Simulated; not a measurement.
# Calculated records

Some values are withheld and marked by numbers in brackets.

### Bilayer T-MgI2: surface electronic structure

The cell holds 6 atoms: 4 I and 2 Mg. Cell: a = 4.140 Å, b = 4.140 Å, c = 25.320 Å, α = 90.0°, β = 90.0°, γ = 120.0°. It derives from MgI2. How the cell was made: sheets cut from a layered crystal; 2 sheets; fields of 0 to 0.4 V/Å follow.; then relaxed. Regions: L1, 1 atom (1 I); L2, 1 atom (1 Mg); L3, 1 atom (1 I); rest, 3 atoms (2 I and 1 Mg). Vacuum lies along c.

* method: DFT, PBEsol, plane-wave PAW, default files, scalar-relativistic
* program: unnamed code
* settings of one run: cutoff 420 eV, 6×6×1 k-mesh, Fermi-Dirac occupations, smearing width 0.02 eV, photon energies (21.2, 100, 1486.7, 5950, 8047.8) eV, gaussian fwhm 0.6 eV, lorentzian fwhm at zero 0.1 eV, lorentzian slope 0.08 eV per eV, sample temperature 77 K, light linear, analyser angle 54.7 deg from the beam (unpolarised) or the polarisation (linear), emission gaussian fwhm 0.5 eV, emission angle 45 deg from the normal, DOS method Gaussian, spectral half width 0.08 eV, supercell matrix ([1, 0, 0], [0, 1, 0], [0, 0, 1]), primitive lattice ([4.14, 0.0, 0.0], [-2.07, 3.585345, 0.0], [0.0, 0.0, 25.32]) Å, paw, PAW set soft 2
* cost: 7 runs, 3.3 min in all on 4 threads of Arm Neoverse V1, shared host (the runs of this entry)
* notes: Spin–orbit coupling is left out, which matters for the heavy atoms here. The affinity uses the Kohn–Sham gap, which is too small, so the true affinity is lower and the true ionisation potential usually higher.
* ionisation potential: [1]
* electron affinity (Kohn–Sham): [2]

### Bilayer T-SnSe2: surface electronic structure

The cell holds 6 atoms: 4 Se and 2 Sn. Cell: a = 3.811 Å, b = 3.811 Å, c = 24.192 Å, α = 90.0°, β = 90.0°, γ = 120.0°. It derives from SnSe2. How the cell was made: sheets cut from a layered crystal; 2 sheets; fields of 0 to 0.4 V/Å follow.; then relaxed. Regions: L1, 1 atom (1 Se); L2, 1 atom (1 Sn); L3, 1 atom (1 Se); rest, 3 atoms (2 Se and 1 Sn). Vacuum lies along c.

```xyz
6
Lattice="3.8110 0.0000 0.0000 -1.9055 3.3004 0.0000 0.0000 0.0000 24.1917" Properties=species:S:1:pos:R:3
Se    0.0000    2.2003   16.4812
Sn    0.0000    0.0000   14.9065
Se    1.9055    1.1001   13.3256
Se    0.0000    2.2003   10.8661
Sn    0.0000    0.0000    9.2852
Se    1.9055    1.1001    7.7105
```

| Quantity | Value |
| --- | --- |
| method | DFT, PBEsol, plane-wave PAW, default files, scalar-relativistic |
| program | unnamed code |
| settings of one run | cutoff 420 eV, 12×12×1 k-mesh, Fermi-Dirac occupations, smearing width 0.02 eV, photon energies (21.2, 150, 1486.7, 2150, 9251.7) eV, gaussian fwhm 0.2 eV, lorentzian fwhm at zero 0.05 eV, lorentzian slope 0.03 eV per eV, sample temperature 300 K, light unpolarised, analyser angle 54.7 deg from the beam (unpolarised) or the polarisation (linear), emission gaussian fwhm 0.8 eV, emission angle 45 deg from the normal, DOS method Gaussian, spectral half width 0.05 eV, supercell matrix ([1, 0, 0], [0, 1, 0], [0, 0, 1]), primitive lattice ([3.811, 0.0, 0.0], [-1.9055, 3.300423, 0.0], [0.0, 0.0, 24.191728]) Å, paw, PAW set soft 2 |
| cost | 7 runs, 3.6 min in all on 4 threads of Arm Neoverse V1, shared host (the runs of this entry) |
| notes | The program’s warnings: xc potential rough in thin density. At 1486.7 eV the valence spectrum has its highest listed peaks within 13 eV at 0.5 eV (Se 4p), 1.3 eV (Se 4p), 2.2 eV (Se 4p), 2.6 eV (Se 4p) and 11.9 eV (Se 4s), and the deeper Sn 4d line at 21.2 eV is higher still (without the spin–orbit splitting that a measurement shows). Spin–orbit coupling is left out, which matters for the heavy atoms here. The affinity uses the Kohn–Sham gap, which is too small, so the true affinity is lower and the true ionisation potential usually higher. |
| ionisation potential | [3] |
| electron affinity (Kohn–Sham) | 5.24 eV |

Fill in the bracketed values.

[1] ionisation potential (MgI2): 6.41 eV. The valence top of bilayer T-MgI2 lies 6.41 eV below the vacuum and the lowest empty level 2.79 eV.
[2] electron affinity (Kohn–Sham) (MgI2): 2.79 eV. The valence top of bilayer T-MgI2 lies 6.41 eV below the vacuum and the lowest empty level 2.79 eV.
[3] ionisation potential (SnSe2): 5.80 eV. The valence top of bilayer T-SnSe2 lies 5.80 eV below the vacuum and the lowest empty level 5.24 eV.

[Logs are printed without paths, hosts, clocks, repeated set-up lines and the standing remarks that a program may print on its own settings, such as how far it seeks lower states.]

[Hosts, paths, dates, database ids (printed as entryN), source tags and the programs' standing remarks are cut or masked in the printed files.]

[Maps of the electrostatic potential energy from the program leave out the sawtooth potential of an applied field or a dipole correction, so their vacuum need not be flat; work functions include it.]
